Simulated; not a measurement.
# What goes wrong in a band-gap calculation: ZrSe3 (P2_1/m)

A sound r2SCAN run on ZrSe3 (P2_1/m) is set beside faulty ones.

Program: an electronic-structure code. Level of theory: DFT, r2SCAN, plane waves, PAW. Results are calculated unless marked as measured.

## (1) Set-up

Symmetry: P2_1/m, No. 11, monoclinic system. The conventional cell has a = 5.411 Å, b = 3.749 Å, c = 9.444 Å, α = 90.00°, β = 97.48°, γ = 90.00°. Nearest to Zr lie 8 Se at 2.72 to 2.87 Å. Nearest to Se lie 4 Zr at 2.72 to 2.87 Å. Nearest to Se lie 1 Se at 2.34 Å and 2 Zr at 2.73 Å. Se has 1 Se at 2.34 Å and 2 Zr at 2.74 Å nearest. Farther neighbours and most contacts between anions are not listed.

The cell and positions come from the Crystallography Open Database and are kept as given unless a step says otherwise. The default PAW set here is soft_2. Its files were made with PBE.

## (2) The sound run: r2SCAN bands

The cheap functional maps the bands first; the places of the edges decide which points the dearer methods must see.

File input.yaml:

```yaml
crystal:
  lattice:
    - [5.4109, 0.0, 0.0]
    - [0.0, 3.7488, 0.0]
    - [-1.2294209091, 0.0, 9.3636349901]
  atoms:
    - { symbol: Zr, position: [0.285, 0.25, 0.656] }
    - { symbol: Zr, position: [0.715, 0.75, 0.344] }
    - { symbol: Se, position: [0.762, 0.25, 0.554] }
    - { symbol: Se, position: [0.238, 0.75, 0.446] }
    - { symbol: Se, position: [0.456, 0.25, 0.174] }
    - { symbol: Se, position: [0.544, 0.75, 0.826] }
    - { symbol: Se, position: [0.888, 0.25, 0.169] }
    - { symbol: Se, position: [0.112, 0.75, 0.831] }
kpoints:
  mp_grid: { grid: [4, 6, 4] }
  band_path:
    path:
      - [0.0, 0.0, 0.0]
      - [0.0, 0.5, 0.0]
      - [0.0, 0.5, 0.5]
      - [0.0, 0.0, 0.5]
      - [0.0, 0.0, 0.0]
      - [-0.5, 0.0, 0.5]
      - [-0.5, 0.5, 0.5]
      - [0.0, 0.5, 0.0]
      - [-0.5, 0.5, 0.0]
      - [-0.5, 0.0, 0.0]
      - [0.0, 0.0, 0.0]
    npoints: 10
hamiltonian:
  xc: r2scan
scf:
  occupations: { method: fermi_dirac, width: 0.02 }
  n_extra_bands: 6
output:
  eigenvalues: true
  forces: true
  stress: true
  write_density: true
  write_potential: true
  elf: true
  volumetric_format: npy
```

On the command line:

```sh
$ dft run input.yaml --threads 3 --pin off --max-ram 92160MiB --backend cuda --events-out ev --progress --plain --runs-dir out --devices 1 --max-vram 13GiB
```

Numbers of over 12 decimals in the logs are rounded to 6 here.

Output:

```text
scf.n_extra_bands = 6 over 60 filled bands (N_el = 120.0): the run solves 66 bands
GPUs: using 1 of 1 available (devices: 1).
Engine: dft, x86_64-unknown-linux-gnu
Pseudopotentials: kind: paw
Pseudopotential: Zr, paw, valence charge 12, recommended cutoff 500 eV (meta_gga), Zr.paw
Pseudopotential: Se, paw, valence charge 16, recommended cutoff 500 eV (meta_gga), Se.paw
Functional definition: r2SCAN
  parameter k0 = 0.174
  parameter k1 = 0.065
  parameter a1 = 4.9479
  exchange = r2scan_x(k0 = k0, k1 = k1, a1 = a1)
  correlation = r2scan_c
device memory: the entry about to start is reckoned to put 4.8 GiB on a device that reports 50.2 GiB free (of which the cap on the GPU budget leaves the run 13.0 GiB)
GPU FFT provider: cuFFT
GPU libraries: cuBLAS 13.8.2, cuFFT 12.4.0, cuSOLVER 12.3.4
Crystal: 8 atoms, lattice volume = 189.936 Å³
Basis set: ecut = 500 eV, 4769 PW (Γ), exchange–correlation on 160×120×288 points (64 copies of the dense FFT grid, shifted against one another)
Bands: 66, of which v1, the nominal top of the filled ones, is band 60 counted from 1 (59 counted from 0)
Symmetry: 4 space group operations
Space group: P21/m (ITA 11), of the structure as read, at distance tolerance 5.7e-5 Å
k-points: 40 of 96
Non-local potential: Zr, projectors of the file, l = 0: 3, l = 1: 2, l = 2: 2, l = 3: 2
Non-local potential: Se, projectors of the file, l = 0: 2, l = 1: 2, l = 2: 3, l = 3: 1
PAW form: soft (Blöchl's): semilocal exchange-correlation on the pseudo side does not see the compensation charge
PAW frozen core: Zr, regenerated for the run's functional (the file was generated under x = pbe(κ = 0.804, μ = 0.219515), c = pbe(β = 0.066725))
PAW frozen core: Se, regenerated for the run's functional (the file was generated under x = pbe(κ = 0.804, μ = 0.219515), c = pbe(β = 0.066725))
PAW one-centre angular grid: Zr, 590 points (default); XC on 160 Gauss nodes
PAW one-centre angular grid: Se, 590 points (default); XC on 160 Gauss nodes
Initial density: superposition of atomic densities (neutral atoms: chi_scale 0, normalization atom), corrected by the library's trained network
Initial wavefunctions: pseudopotential atomic-orbital guess
GPU buffer pool allocated for 86400 grid points (all kernels)
GPU transforms: local potential: pruned to the plane-wave sphere, on 40×27×72; band sums: pruned to the plane-wave sphere, on 40×30×72
Functional: x = r2scan, c = r2scan; τ floored in thin density (d = 2e-4 eV/Å³)
SCF iter   1: F=—  HF=-41268.540897 eV  |F-HF|=—  |Δ(HF+E_count)|=         —  Δρ=9.48e-3  dr2=3.45e-1  dr2_τ=5.06e-2  ethr=1.77e-3  ⟨swp⟩=6.0  Hψ=9195  notcnv=0
[...]
SCF iter   5: F=—  HF=-41268.628558 eV  |F-HF|=—  |Δ(HF+E_count)|=   8.12e-5  Δρ=1.36e-4  dr2=3.92e-5  dr2_τ=1.52e-6  ethr=2.73e-7  ⟨swp⟩=2.0  Hψ=4902  notcnv=0  defer=58
SCF iter   6: F=—  HF=-41268.628826 eV  |F-HF|=—  |Δ(HF+E_count)|=   2.67e-4  Δρ=3.49e-5  dr2=2.38e-6  dr2_τ=8.39e-8  ethr=3.27e-8  ⟨swp⟩=2.0  Hψ=3503  notcnv=0  defer=58
SCF iter   7: F=—  HF=-41268.628827 eV  |F-HF|=—  |Δ(HF+E_count)|=   1.60e-6  Δρ=9.05e-6  dr2=3.23e-7  dr2_τ=1.35e-8  ethr=1.99e-9  ⟨swp⟩=2.0  Hψ=4982  notcnv=0  defer=58
SCF iter   8: F=-41268.628827 eV  HF=-41268.628827 eV  |F-HF|=2.28e-8  |Δ(HF+E_count)|=   1.97e-8  Δρ=4.13e-6  dr2=4.93e-8  dr2_τ=2.05e-9  ethr=8.33e-11  ⟨swp⟩=13.8  Hψ=23762  notcnv=0
SCF 1 converged in 8 iterations: F = -41268.628827 eV  dr2 = 4.93e-8
[...]
device memory: the entry about to start is reckoned to put 3.1 GiB on a device that reports 43.2 GiB free (of which the cap on the GPU budget leaves the run 13.0 GiB)
NSCF: frozen V_eff on 101 k-points
SCF converged after 8 iterations
Free energy (F): -41268.628827 eV
Harris-Foulkes:  -41268.628827 eV  (|F-HF|=2.28e-8)
Internal energy: -41268.628827 eV  (E = F + TS)
E sigma→0 (E₀):  -41268.628827 eV
Fermi energy:    9.629217 eV
--- Per-component energies (eV) ---
  E_band       = -2554.559603
  E_kinetic    = 1381.404033
  E_local      = -16412.162734  (includes V_loc(G=0)·N_el)
  E_nonlocal   = -3415.423456
  E_hartree    = 7908.219720
  E_xc         = -905.715476
  E_vxc        = -1061.788868  (∫ρ·V_xc dr)
  E_paw        = -17490.620934  (= ΣΔE_a)
  E_vpaw       = 1081.467591  (= ΣTr[D̂ρ^β])
  E_aug_tail   = -0.001235  (compensation charges beyond the density's cutoff)
  E_vtau       = 55.503118  (kinetic-family band-sum trace: ∫τ·v_τ [+ j·A + Jᵃ·Aᵃ] dr)
  E_ewald      = -12323.410640
  E_core_change = -10.918105  (= ΣΔE_core)
  E_smearing   = -0.000000  (= −TS)
  E_closure    = 0.000000  (closes the sum)
  Σ components = -41268.628827   (vs F -41268.628827, Δ=0.00e0)
--- Forces (eV/Å), atoms counted from 1 ---
  atom   1  Zr     0.00472448    -0.00000000     0.05753335
  atom   2  Zr    -0.00472448     0.00000000    -0.05753335
  atom   3  Se     0.03667649    -0.00000000     0.11849655
  atom   4  Se    -0.03667649     0.00000000    -0.11849655
  atom   5  Se     0.00240637     0.00000000    -0.08506209
  atom   6  Se    -0.00240637    -0.00000000     0.08506209
  atom   7  Se     0.00914643     0.00000000    -0.10143219
  atom   8  Se    -0.00914643    -0.00000000     0.10143219
  max |Σ_I F_I| component: 6.94e-18 eV/Å
--- Stress (GPa, compression-positive) ---
        2.380048      -0.000000      -0.039721
       -0.000000       2.330263      -0.000000
       -0.039721      -0.000000       2.415520
  P = ⅓ Tr σ = 2.3753 GPa (23.753 kbar)
--- Band table (eV; the first three rows and the last of 40) ---
  k-point 0: bands = [... 56 lower, 8.6659, 8.7709, 9.2455, 9.3131, 10.4017, 10.7870, 12.3408, 12.6091, ... 2 higher]
  k-point 1: bands = [... 56 lower, 8.6678, 8.7651, 9.2284, 9.2674, 10.3092, 10.8963, 12.3484, 12.5879, ... 2 higher]
  k-point 2: bands = [... 56 lower, 8.6737, 8.7584, 9.2162, 9.2209, 10.2665, 10.9562, 12.3422, 12.5951, ... 2 higher]
  k-point 39: bands = [... 56 lower, 7.6450, 7.6450, 7.9290, 7.9290, 10.2480, 10.2480, 12.2484, 12.2484, ... 2 higher]
```

Wall time 22 s (1 × NVIDIA H100 80GB HBM3 (shared by 6 runs) with 3 threads of AMD EPYC 7R13 (Zen 3), shared host); peak memory 1.5 GiB.

In the SCF lines HF is the Harris–Foulkes energy and dr2 the Hartree energy of the density residual, in eV; the loop may stop once dr2 is under the threshold and the program's other checks hold. Hψ counts applications of the Hamiltonian.

This step gave:

```
pressure             : 2.375 GPa
filled bands         : 60
gap                  : 0.6335 eV
valence top at       : k = (-0.100, 0.000, 0.000)
conduction bottom at : Y_2
least direct gap     : 0.9285 eV
```

The gap is indirect, with the least direct gap 0.30 eV higher.

## (3) Faulty input 1

File input.yaml:

```yaml
crystal:
  lattice:
    - [10.2251189545, 0.0, 0.0]
    - [0.0, 7.0842052037, 0.0]
    - [-2.3232687798, 0.0, 17.6947054317]
  atoms:
    - { symbol: Zr, position: [0.285, 0.25, 0.656] }
    - { symbol: Zr, position: [0.715, 0.75, 0.344] }
    - { symbol: Se, position: [0.762, 0.25, 0.554] }
    - { symbol: Se, position: [0.238, 0.75, 0.446] }
    - { symbol: Se, position: [0.456, 0.25, 0.174] }
    - { symbol: Se, position: [0.544, 0.75, 0.826] }
    - { symbol: Se, position: [0.888, 0.25, 0.169] }
    - { symbol: Se, position: [0.112, 0.75, 0.831] }
kpoints:
  mp_grid: { grid: [2, 2, 2] }
hamiltonian:
  xc: r2scan
scf:
  occupations: { method: fermi_dirac, width: 0.1 }
  n_extra_bands: 6
  max_iter: 50
output:
  eigenvalues: true
  forces: true
  stress: true
```

Output:

```text
scf.n_extra_bands = 6 over 60 filled bands (N_el = 120.0): the run solves 66 bands
GPUs: using 1 of 1 available (devices: 1).
Engine: dft, x86_64-unknown-linux-gnu
Pseudopotentials: kind: paw
Pseudopotential: Zr, paw, valence charge 12, recommended cutoff 500 eV (meta_gga), Zr.paw
Pseudopotential: Se, paw, valence charge 16, recommended cutoff 500 eV (meta_gga), Se.paw
Functional definition: r2SCAN
  parameter k0 = 0.174
  parameter k1 = 0.065
  parameter a1 = 4.9479
  exchange = r2scan_x(k0 = k0, k1 = k1, a1 = a1)
  correlation = r2scan_c
device memory: the entry about to start is reckoned to put 7.1 GiB on a device that reports 65.4 GiB free (of which the cap on the GPU budget leaves the run 13.0 GiB)
GPU FFT provider: cuFFT
GPU libraries: cuBLAS 13.8.2, cuFFT 12.4.0, cuSOLVER 12.3.4
Crystal: 8 atoms, lattice volume = 1281.749 Å³
Basis set: ecut = 500 eV, 32539 PW (Γ), exchange–correlation on 300×216×540 points (64 copies of the dense FFT grid, shifted against one another)
Bands: 66, of which v1, the nominal top of the filled ones, is band 60 counted from 1 (59 counted from 0)
Symmetry: 4 space group operations
Space group: P21/m (ITA 11), of the structure as read, at distance tolerance 1.1e-4 Å
k-points: 8
Non-local potential: Zr, projectors of the file, l = 0: 3, l = 1: 2, l = 2: 2, l = 3: 2
Non-local potential: Se, projectors of the file, l = 0: 2, l = 1: 2, l = 2: 3, l = 3: 1
PAW form: soft (Blöchl's): semilocal exchange-correlation on the pseudo side does not see the compensation charge
PAW frozen core: Zr, regenerated for the run's functional (the file was generated under x = pbe(κ = 0.804, μ = 0.219515), c = pbe(β = 0.066725))
PAW frozen core: Se, regenerated for the run's functional (the file was generated under x = pbe(κ = 0.804, μ = 0.219515), c = pbe(β = 0.066725))
PAW one-centre angular grid: Zr, 590 points (default); XC on 160 Gauss nodes
PAW one-centre angular grid: Se, 590 points (default); XC on 160 Gauss nodes
Initial density: superposition of atomic densities (neutral atoms: chi_scale 0, normalization atom), corrected by the library's trained network
Initial wavefunctions: pseudopotential atomic-orbital guess
GPU buffer pool allocated for 546750 grid points (all kernels)
GPU transforms: local potential and band sums: pruned to the plane-wave sphere, on 75×54×135
Functional: x = r2scan, c = r2scan; τ floored in thin density (d = 2e-4 eV/Å³)
SCF iter   1: F=—  HF=-41235.683685 eV  |F-HF|=—  |Δ(HF+E_count)|=         —  Δρ=3.15e-2  dr2=8.21e1  dr2_τ=1.02e0  ethr=1.77e-3  ⟨swp⟩=4.0  Hψ=1440  notcnv=0
preconditioner: auto → LDOS  [metal: Δε(μ)=0.073 eV  Ē_g=1.450 eV  σ=0.100 eV  W_gap=0.18  n_scr=126 (ndim 8)  ℏωp=5.9 eV  f_vac=0.560  D(μ)=24.88/eV (n_scr^D=134)  β→1.0]
[...]
SCF iter   4: F=—  HF=-41233.431101 eV  |F-HF|=—  |Δ(HF+E_count)|=    1.38e0  Δρ=7.33e-2  dr2=3.65e2  dr2_τ=3.42e0  ethr=1.77e-3  ⟨swp⟩=5.2  Hψ=1124  notcnv=0
SCF iter   5: F=—  HF=-41229.351856 eV  |F-HF|=—  |Δ(HF+E_count)|=    4.08e0  Δρ=2.56e-2  dr2=5.49e1  dr2_τ=2.00e0  ethr=1.77e-3  ⟨swp⟩=9.0  Hψ=2241  notcnv=0
SCF iter   6: F=—  HF=-41227.426549 eV  |F-HF|=—  |Δ(HF+E_count)|=    1.93e0  Δρ=1.71e-2  dr2=2.05e1  dr2_τ=5.07e-1  ethr=1.77e-3  ⟨swp⟩=5.5  Hψ=1394  notcnv=0
SCF iter   7: F=—  HF=-41227.403074 eV  |F-HF|=—  |Δ(HF+E_count)|=   2.35e-2  Δρ=5.90e-3  dr2=2.42e0  dr2_τ=7.17e-2  ethr=1.77e-3  ⟨swp⟩=3.2  Hψ=845  notcnv=0
SCF iter   8: F=—  HF=-41228.188711 eV  |F-HF|=—  |Δ(HF+E_count)|=   7.86e-1  Δρ=2.10e-2  dr2=3.22e1  dr2_τ=4.37e-1  ethr=1.77e-3  ⟨swp⟩=4.1  Hψ=1060  notcnv=0  recentre
SCF iter   9: F=—  HF=-41227.619720 eV  |F-HF|=—  |Δ(HF+E_count)|=   5.69e-1  Δρ=1.46e-2  dr2=1.52e1  dr2_τ=2.14e-1  ethr=1.77e-3  ⟨swp⟩=1.2  Hψ=610  notcnv=0
SCF iter  10: F=—  HF=-41227.556289 eV  |F-HF|=—  |Δ(HF+E_count)|=   6.34e-2  Δρ=9.67e-3  dr2=6.09e0  dr2_τ=7.39e-2  ethr=1.77e-3  ⟨swp⟩=4.4  Hψ=781  notcnv=0
[...]
SCF iter  41: F=-41228.023454 eV  HF=-41228.026215 eV  |F-HF|=2.76e-3  |Δ(HF+E_count)|=   1.05e-3  Δρ=2.88e-4  dr2=3.38e-3  dr2_τ=7.32e-5  ethr=1.27e-7  ⟨swp⟩=8.9  Hψ=1855  notcnv=0
SCF iter  42: F=-41228.026560 eV  HF=-41228.026710 eV  |F-HF|=1.50e-4  |Δ(HF+E_count)|=   4.95e-4  Δρ=1.99e-4  dr2=5.56e-4  dr2_τ=1.20e-5  ethr=1.27e-7  ⟨swp⟩=7.9  Hψ=1726  notcnv=0
SCF iter  43: F=-41228.028105 eV  HF=-41228.027931 eV  |F-HF|=1.73e-4  |Δ(HF+E_count)|=   1.22e-3  Δρ=2.37e-4  dr2=3.29e-4  dr2_τ=1.18e-5  ethr=1.27e-7  ⟨swp⟩=9.4  Hψ=1914  notcnv=0
SCF iter  44: F=-41228.027177 eV  HF=-41228.029660 eV  |F-HF|=2.48e-3  |Δ(HF+E_count)|=   1.73e-3  Δρ=2.87e-4  dr2=3.09e-3  dr2_τ=5.92e-5  ethr=1.27e-7  ⟨swp⟩=9.6  Hψ=2079  notcnv=0  recentre
SCF iter  45: F=-41228.027922 eV  HF=-41228.028974 eV  |F-HF|=1.05e-3  |Δ(HF+E_count)|=   6.86e-4  Δρ=2.63e-4  dr2=1.58e-3  dr2_τ=3.49e-5  ethr=1.27e-7  ⟨swp⟩=8.0  Hψ=1653  notcnv=0
SCF iter  46: F=-41228.030376 eV  HF=-41228.030250 eV  |F-HF|=1.26e-4  |Δ(HF+E_count)|=   1.28e-3  Δρ=1.79e-4  dr2=1.83e-4  dr2_τ=3.20e-6  ethr=1.27e-7  ⟨swp⟩=9.1  Hψ=1905  notcnv=0
SCF iter  47: F=-41228.029849 eV  HF=-41228.029760 eV  |F-HF|=8.85e-5  |Δ(HF+E_count)|=   4.90e-4  Δρ=1.66e-4  dr2=1.89e-4  dr2_τ=5.38e-6  ethr=1.27e-7  ⟨swp⟩=7.5  Hψ=1644  notcnv=0
SCF iter  48: F=-41228.031321 eV  HF=-41228.031415 eV  |F-HF|=9.42e-5  |Δ(HF+E_count)|=   1.65e-3  Δρ=1.80e-4  dr2=3.92e-4  dr2_τ=8.98e-6  ethr=1.27e-7  ⟨swp⟩=4.1  Hψ=3468  notcnv=0
SCF iter  49: F=-41228.022640 eV  HF=-41228.033690 eV  |F-HF|=1.11e-2  |Δ(HF+E_count)|=   2.28e-3  Δρ=5.97e-4  dr2=1.34e-2  dr2_τ=2.93e-4  ethr=1.27e-7  ⟨swp⟩=3.1  Hψ=2810  notcnv=0  recentre
SCF iter  50: F=-41228.032919 eV  HF=-41228.034436 eV  |F-HF|=1.52e-3  |Δ(HF+E_count)|=   7.45e-4  Δρ=3.00e-4  dr2=2.20e-3  dr2_τ=5.35e-5  ethr=1.27e-7  ⟨swp⟩=1.6  Hψ=2409  notcnv=0
Error: did not converge after 50 iterations: dr2 = 2.20e-3 (threshold 1.00e-7), under the density mixer `msr1`, which `scf.mixing.algorithm: auto` chose by the deck's other keys (type `scf.mixing.algorithm: msr1` to keep it); the highest band holds charge, and too few bands can keep an SCF from converging: raise `scf.n_extra_bands` (try 72 bands in all); raise `scf.max_iter`, which need not help a stalled SCF, or adj [...]
```

Elapsed: 16 s, on 1 × NVIDIA H100 80GB HBM3 (shared by 6 runs) with 3 threads; peak memory 1.3 GiB.

Q: What is the fault?

Residual by cycle:

cycle, log10 residual and a bar from the least value:
```
        1        1.9 ##############################
        5        1.7 #############################
       10        0.8 ########################
       14        0.2 #####################
       19       -0.5 #################
       23       -3.5 #
       28       -3.5 #
       32       -3.5 #
       37       -3.4 ##
       41       -2.5 #######
       46       -3.7 
       50       -2.7 ######
```

No converged result was reached; the numbers in the log don't describe the system.

After 50 cycles the residual stands at 0.0022, against 2.1e-4 at cycle 26 and a least value of 1.5e-4. The cap of 50 cycles in the input ended the loop.

The program's message: “Error: did not converge after 50 iterations: dr2 = 2.20e-3 (threshold 1.00e-7), under the density mixer `msr1`, which `scf.mixing.algorithm: auto` chose by the deck's other keys (type `scf.mixing.algo …”

The fault: lattice typed in bohr. The numbers were read as ångström, so the cell is 1.89 times too long in every direction and the atoms are nearly free.

## (4) Faulty input 2

File input.yaml:

```yaml
crystal:
  lattice:
    - [5.4109, 0.0, 0.0]
    - [0.0, 3.7488, 0.0]
    - [-1.2294209091, 0.0, 9.3636349901]
  atoms:
    - { symbol: Zr, position: [0.285, 0.25, 0.656] }
    - { symbol: Zr, position: [0.715, 0.75, 0.344] }
    - { symbol: Se, position: [0.762, 0.25, 0.554] }
    - { symbol: Se, position: [0.238, 0.75, 0.446] }
    - { symbol: Se, position: [0.456, 0.25, 0.174] }
    - { symbol: Se, position: [0.544, 0.75, 0.826] }
    - { symbol: Se, position: [0.888, 0.25, 0.169] }
    - { symbol: Se, position: [0.112, 0.75, 0.831] }
kpoints:
  mp_grid: { grid: [4, 6, 4] }
  band_path:
    path:
      - [0.0, 0.0, 0.0]
      - [0.0, 0.5, 0.0]
      - [0.0, 0.5, 0.5]
      - [0.0, 0.0, 0.5]
      - [-0.5, 0.0, 0.5]
      - [-0.5, 0.5, 0.5]
      - [-0.5, 0.5, 0.0]
      - [-0.5, 0.0, 0.0]
      - [-0.1, 0.0, 0.0]
    npoints: 1
hamiltonian:
  xc: r2scan
scf:
  occupations: { method: fermi_dirac, width: 0.02 }
  n_extra_bands: 6
  max_iter: 60
output:
  eigenvalues: true
  forces: true
  stress: true
basis:
  ecutwfc: 100
```

Output:

```text
Warning: basis.ecutwfc = 100 eV is below the records' recommended 500 eV, and the density's cutoff is lower with it unless basis.ecutrho_ratio is high enough to keep the records' density cutoff: compare with a run at a higher cutoff
[...]
GPUs: using 1 of 1 available (devices: 1).
[...]
GPU FFT provider: cuFFT
GPU libraries: cuBLAS 13.8.2, cuFFT 12.4.0, cuSOLVER 12.3.4
Crystal: 8 atoms, lattice volume = 189.936 Å³
Basis set: ecut = 100 eV, 431 PW (Γ), exchange–correlation on 72×60×128 points (64 copies of the dense FFT grid, shifted against one another)
Bands: 66, of which v1, the nominal top of the filled ones, is band 60 counted from 1 (59 counted from 0)
Symmetry: 4 space group operations
[...]
k-points: 40 of 96
[...]
GPU buffer pool allocated for 8640 grid points (all kernels)
[...]
SCF iter   1: F=—  HF=-40737.420165 eV  |F-HF|=—  |Δ(HF+E_count)|=         —  Δρ=2.90e-1  dr2=9.38e1  dr2_τ=9.90e0  ethr=1.77e-3  ⟨swp⟩=5.7  Hψ=10333  notcnv=0
[...]
SCF iter   9: F=-40571.126948 eV  HF=-40571.126948 eV  |F-HF|=1.18e-8  |Δ(HF+E_count)|=   2.51e-7  Δρ=3.20e-6  dr2=2.15e-8  dr2_τ=1.40e-9  ethr=8.33e-11  ⟨swp⟩=7.9  Hψ=9956  notcnv=0
SCF 1 converged in 9 iterations: F = -40571.126948 eV  dr2 = 2.15e-8
[...]
NSCF: frozen V_eff on 9 k-points
SCF converged after 9 iterations
Free energy (F): -40571.126948 eV
[...]
Internal energy: -40571.126948 eV  (E = F + TS)
E sigma→0 (E₀):  -40571.126948 eV
Fermi energy:    8.559855 eV
[...]
--- Forces (eV/Å), atoms counted from 1 ---
  atom   1  Zr     0.09442056    -0.00000000     0.63196409
  atom   2  Zr    -0.09442056     0.00000000    -0.63196409
  atom   3  Se    -0.38119053    -0.00000000     0.74427706
  atom   4  Se     0.38119053     0.00000000    -0.74427706
  atom   5  Se    -9.12169262    -0.00000000     0.13982036
  atom   6  Se     9.12169262     0.00000000    -0.13982036
  atom   7  Se     5.64841925     0.00000000    -5.81024857
  atom   8  Se    -5.64841925    -0.00000000     5.81024857
  max |Σ_I F_I| component: 8.88e-16 eV/Å
--- Stress (GPa, compression-positive) ---
      -13.131924       0.000000      -0.786444
        0.000000      77.724312      -0.000000
       -0.786444      -0.000000     -24.921471
  P = ⅓ Tr σ = 13.2236 GPa (132.236 kbar)
--- Band table (eV; the first three rows and the last of 40) ---
  k-point 0: bands = [... 56 lower, 7.6786, 7.7577, 7.8445, 8.1760, 10.8914, 11.3406, 11.8374, 11.9404, ... 2 higher]
  k-point 1: bands = [... 56 lower, 7.6917, 7.7588, 7.7624, 8.1531, 10.8904, 11.3886, 11.8471, 11.9429, ... 2 higher]
  k-point 2: bands = [... 56 lower, 7.6675, 7.7168, 7.7224, 8.1275, 10.8240, 11.5096, 11.8629, 12.0363, ... 2 higher]
  k-point 39: bands = [... 56 lower, 6.5788, 6.5788, 6.9359, 6.9359, 9.2363, 9.2363, 12.5595, 12.5595, ... 2 higher]
```

The job ended after 10 s (1 × NVIDIA H100 80GB HBM3 (shared by 6 runs) with 3 threads; peak memory 0.99 GiB).

It printed:

```
Fermi energy     : 8.560 eV
pressure         : 13.22 GPa
gap              : 0.7476 eV
least direct gap : 0.9446 eV
```

**Question.** What is the fault?

The run ended normally, though the input holds a fault or crude settings.

The fault: cutoff far too low. The basis can't hold the pseudo-orbitals, so levels and energy are far off. The gap by band count reads 0.75 eV against 0.63 eV.

(Continued in part 2 of 2.)

[Paths, hosts, dates, memory and timing lines, banners, echoed tables and standing remarks are left out of the program output.]

[Logs are printed without paths, hosts, clocks, repeated set-up lines and the standing remarks that a program may print on its own settings, such as how far it seeks lower states.]

[Runs of the session that timed out or met a known fault of the program may be left out.]

[Cells called generated may have been cut or substituted from an entry of the Crystallography Open Database or the Materials Project.]

[Hosts, paths, dates, database ids (printed as entryN), source tags and the programs' standing remarks are cut or masked in the printed files.]
